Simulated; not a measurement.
# LaCoO3 (Pm-3m): following an unstable mode, part 3 of 3

Which phase does LaCoO3 (Pm-3m) fall into along its unstable mode, and how much energy does it gain?

DFT PBEsol, scalar-relativistic, plane waves, PAW; PAW set soft_1.

So far. Step 5 (Energy along the mode, all amplitudes (two of the runs …): The lowest of the steps tried is at 0.32 Å, 31.9 meV/atom below the parent; the bottom of the well need not coincide with a step. Step 7 (The new phase in its own primitive cell): The largest force component left is 0.21 meV/Å and the pressure is 0.002 GPa, within the tolerances set. The cell now holds 10.80 Å³/atom. The relaxed cell has a = 5.402, c = 12.815 Å (conventional setting).

### 8. Modes of the new phase, k-mesh 9×9×9

A relaxed structure may still be a saddle point, so its zone-centre modes are computed. No field response is asked, since the mesh shows no gap.

The input, input.yaml:

```yaml
crystal:
  lattice:
    - [2.7012444985, 1.5595642384, 4.271747733]
    - [-2.7012444985, 1.5595642384, 4.271747733]
    - [0.0, -3.1191284768, 4.271747733]
  atoms:
    - { symbol: La, position: [0.25, 0.25, 0.25] }
    - { symbol: La, position: [0.75, 0.75, 0.75] }
    - { symbol: Co, position: [0.5, 0.5, 0.5] }
    - { symbol: Co, position: [0.0, 0.0, 0.0] }
    - { symbol: O, position: [0.8087561184, 0.25, 0.6912438816] }
    - { symbol: O, position: [0.1912438816, 0.75, 0.3087561184] }
    - { symbol: O, position: [0.25, 0.6912438816, 0.8087561184] }
    - { symbol: O, position: [0.75, 0.3087561184, 0.1912438816] }
    - { symbol: O, position: [0.6912438816, 0.8087561184, 0.25] }
    - { symbol: O, position: [0.3087561184, 0.1912438816, 0.75] }
kpoints:
  mp_grid: { grid: [9, 9, 9] }
hamiltonian:
  xc: pbesol
  pseudopotentials: { kind: paw, paw: { folder: soft_1 }, xc_functional: pbe }
scf:
  occupations: { method: methfessel_paxton, width: 0.2 }
output:
  eigenvalues: true
phonons:
  method: dfpt
```

On the command line:

```
> dft run input.yaml --threads 4 --pin off --max-ram 10240MiB --backend cpu --events-out ev --progress --plain --runs-dir out
```

Numbers of over 12 decimals in the logs are rounded to 6 here.

Log:

```text
Engine: dft, x86_64-unknown-linux-gnu
Pseudopotentials: kind: paw
Pseudopotential: La, paw, valence charge 11, recommended cutoff 420 eV (normal), soft_1/La.paw
Pseudopotential: Co, paw, valence charge 17, recommended cutoff 420 eV (normal), soft_1/Co.paw
Pseudopotential: O, paw, valence charge 6, recommended cutoff 420 eV (normal), soft_1/O.paw
Functional definition: PBEsol
  exchange = pbesol_x
  correlation = pbesol_c
Crystal: 10 atoms, lattice volume = 107.975 Å³
Basis set: ecut = 420 eV, 2085 PW (Γ), exchange–correlation on 72×72×72 points (8 copies of the dense FFT grid, shifted against one another)
Bands: 56, of which v1, the nominal top of the filled ones, is band 46 counted from 1 (45 counted from 0)
Symmetry: 12 space group operations
k-points: 365 of 729 (irreducible under 1 space group operation, time reversal used)
Non-local potential: La, projectors of the file, l = 0: 3, l = 1: 2, l = 2: 2, l = 3: 3
Non-local potential: Co, projectors of the file, l = 0: 3, l = 1: 2, l = 2: 3, l = 3: 1
Non-local potential: O, projectors of the file, l = 0: 2, l = 1: 2, l = 2: 1
PAW form: soft (Blöchl's): semilocal exchange-correlation on the pseudo side does not see the compensation charge
PAW frozen core: La, regenerated for the run's functional, and the local potential with it (the file was generated under x = pbe(κ = 0.804, μ = 0.219515), c = pbe(β = 0.066725))
PAW frozen core: Co, regenerated for the run's functional, and the local potential with it (the file was generated under x = pbe(κ = 0.804, μ = 0.219515), c = pbe(β = 0.066725))
PAW frozen core: O, regenerated for the run's functional, and the local potential with it (the file was generated under x = pbe(κ = 0.804, μ = 0.219515), c = pbe(β = 0.066725))
PAW one-centre angular grid: La, 590 points (default); XC on 64 Gauss nodes
PAW one-centre angular grid: Co, 590 points (default); XC on 64 Gauss nodes
PAW one-centre angular grid: O, 110 points (default); XC on 64 Gauss nodes
Initial density: superposition of atomic densities (chi_scale 0.1, normalization cell, long waves kept (reshape's long-wave potential 0.00 eV rms))
Initial wavefunctions: pseudopotential atomic-orbital guess
Functional: x = pbesol(κ = 0.804, μ = 0.123457), c = pbesol(β = 0.046)
SCF iter   1: F=—  HF=-25885.271625 eV  |F-HF|=—  |Δ(HF+E_count)|=         —  Δρ=1.94e-1  dr2=3.04e1  ethr=3.10e-3  ⟨swp⟩=4.0  Hψ=67164  notcnv=0
preconditioner: auto → Kerker (q_TF=auto, 2.656 Å⁻¹)  [metal: Δε(μ)=0.010 eV  Ē_g=9.580 eV  σ=0.200 eV  W_gap=0.04  n_scr=26 (ndim 8)  ℏωp=30.3 eV  f_vac=0.000  D(μ)=4.04/eV (n_scr^D=26)]
SCF iter   2: F=—  HF=-25882.577349 eV  |F-HF|=—  |Δ(HF+E_count)|=    2.69e0  S|Δr|=    0.00e0  Δρ=8.59e-2  dr2=6.12e0  ethr=3.10e-3  ⟨swp⟩=3.4  Hψ=37108  notcnv=0  defer=832
SCF iter   3: F=—  HF=-25881.867779 eV  |F-HF|=—  |Δ(HF+E_count)|=   7.10e-1  S|Δr|=    0.00e0  Δρ=1.79e-2  dr2=3.67e-1  ethr=3.10e-3  ⟨swp⟩=3.8  Hψ=30690  notcnv=0  defer=832
SCF iter   4: F=—  HF=-25881.826469 eV  |F-HF|=—  |Δ(HF+E_count)|=   4.13e-2  S|Δr|=    0.00e0  Δρ=4.17e-3  dr2=2.01e-2  ethr=3.99e-4  ⟨swp⟩=2.4  Hψ=27863  notcnv=0  defer=838
SCF iter   5: F=—  HF=-25881.827765 eV  |F-HF|=—  |Δ(HF+E_count)|=   1.30e-3  S|Δr|=    0.00e0  Δρ=3.06e-3  dr2=2.81e-3  ethr=2.18e-5  ⟨swp⟩=2.9  Hψ=36317  notcnv=0  defer=838
SCF iter   6: F=—  HF=-25881.826153 eV  |F-HF|=—  |Δ(HF+E_count)|=   1.61e-3  S|Δr|=    0.00e0  Δρ=6.72e-4  dr2=2.65e-4  ethr=3.05e-6  ⟨swp⟩=2.0  Hψ=36266  notcnv=0  defer=838
SCF iter   7: F=—  HF=-25881.826175 eV  |F-HF|=—  |Δ(HF+E_count)|=   2.24e-5  S|Δr|=    0.00e0  Δρ=1.98e-4  dr2=5.99e-5  ethr=2.88e-7  ⟨swp⟩=2.0  Hψ=36227  notcnv=0  defer=838
SCF iter   8: F=—  HF=-25881.826170 eV  |F-HF|=—  |Δ(HF+E_count)|=   5.39e-6  S|Δr|=    0.00e0  Δρ=7.08e-5  dr2=3.86e-6  ethr=6.51e-8  ⟨swp⟩=2.0  Hψ=28083  notcnv=0  defer=838
SCF iter   9: F=—  HF=-25881.826170 eV  |F-HF|=—  |Δ(HF+E_count)|=   2.67e-7  S|Δr|=    0.00e0  Δρ=3.66e-5  dr2=1.27e-6  ethr=4.20e-9  ⟨swp⟩=2.0  Hψ=36528  notcnv=0  defer=967
SCF iter  10: F=—  HF=-25881.826169 eV  |F-HF|=—  |Δ(HF+E_count)|=   3.16e-7  S|Δr|=    0.00e0  Δρ=1.03e-5  dr2=7.45e-8  ethr=1.38e-9  ⟨swp⟩=2.4  Hψ=38348  notcnv=0  defer=967
SCF iter  11: F=—  HF=-25881.826169 eV  |F-HF|=—  |Δ(HF+E_count)|=   7.97e-9  S|Δr|=    0.00e0  Δρ=2.57e-6  dr2=6.88e-9  ethr=8.10e-11  ⟨swp⟩=2.0  Hψ=31390  notcnv=0  defer=967
SCF iter  12: F=—  HF=-25881.826169 eV  |F-HF|=—  |Δ(HF+E_count)|=  3.38e-10  S|Δr|=    0.00e0  Δρ=5.15e-7  dr2=3.34e-10  ethr=7.48e-12  ⟨swp⟩=2.6  Hψ=33343  notcnv=0  defer=967
SCF iter  13: F=—  HF=-25881.826169 eV  |F-HF|=—  |Δ(HF+E_count)|=  7.28e-12  S|Δr|=    0.00e0  Δρ=1.30e-7  dr2=1.22e-11  ethr=1.00e-12  ⟨swp⟩=1.2  Hψ=19702  notcnv=0  defer=967
SCF iter  14: F=-25881.826169 eV  HF=-25881.826169 eV  |F-HF|=0.00e0  |Δ(HF+E_count)|=    0.00e0  S|Δr|=    0.00e0  Δρ=3.60e-8  dr2=7.53e-13  ethr=1.00e-12  ⟨swp⟩=15.6  Hψ=119088  notcnv=0
SCF 1 converged in 14 iterations: F = -25881.826169 eV  dr2 = 7.53e-13
[...]
DFPT response loops at Γ: preconditioner auto → Kerker (q_TF=auto, 2.656 Å⁻¹) (partly filled bands, converged f_vac=0.000); β = 1.00, the filter's whole step (`scf.mixing.beta` (0.50) is not read by the response loops under this deck's `scf.mixing.preconditioner`; to damp them name `kerker` or `kerker_dos`, under which they read `scf.mixing.beta`, and type it under 1.00, their step now; both keys bind the ground state too); Broyden in place of MSR1
```

The job ended after 10 min (4 threads of Intel Xeon Platinum 8259CL at 2.50GHz (Skylake/Cascade Lake), shared host; peak memory 6.5 GiB).

The run was cut off at the time limit after its SCF cycle had converged; no result of it is taken.

The program's message: “Warning:”

### 9. Summary of results

- unstable mode of the parent: q = (-0.5, -0.5, -0.5), 223i cm⁻¹
- depth at the lowest point sampled: 31.9 meV/atom
- largest atomic shift at that point: 0.32 Å
- space group reached (within 0.01 Å): R-3c
- energy gained over the parent (first relaxation, on the mesh of the frozen mode): 39.1 meV/atom
- volume per atom, phase reached: 10.8 Å³

What this shows: Along this mode the structure falls into R-3c, 39.1 meV/atom below the parent. At the parent's cell the well is 31.89 meV/atom deep on the steps tried, with its lowest point at a shift of 0.32 Å. Relaxing atoms and cell changes the gain by +7.20 meV/atom against the lowest step (energies at zero smearing). The modes of the phase reached were not computed on this path. Of the 2 patterns followed to their end from this parent, this one reaches the lowest energy. Each path keeps the symmetry of its pattern, so a lower phase may lie along a pattern not tried. The q mesh stands for a supercell only 7.5 Å across, so branches between the solved wavevectors are rough. With no gap, or one that is small against the smearing, the frequencies hang on the k mesh and the smearing, most of all near Kohn anomalies. The phonon runs are without spin polarisation, although Co often carries a moment. Spin-orbit coupling is left out, which can matter for the heavy elements here. The PAW files were made for PBE and serve the other functionals too.

[Logs are printed without paths, hosts, clocks, repeated set-up lines and the standing remarks that a program may print on its own settings, such as how far it seeks lower states.]

[Hosts, paths, dates, database ids (printed as entryN), source tags and the programs' standing remarks are cut or masked in the printed files.]
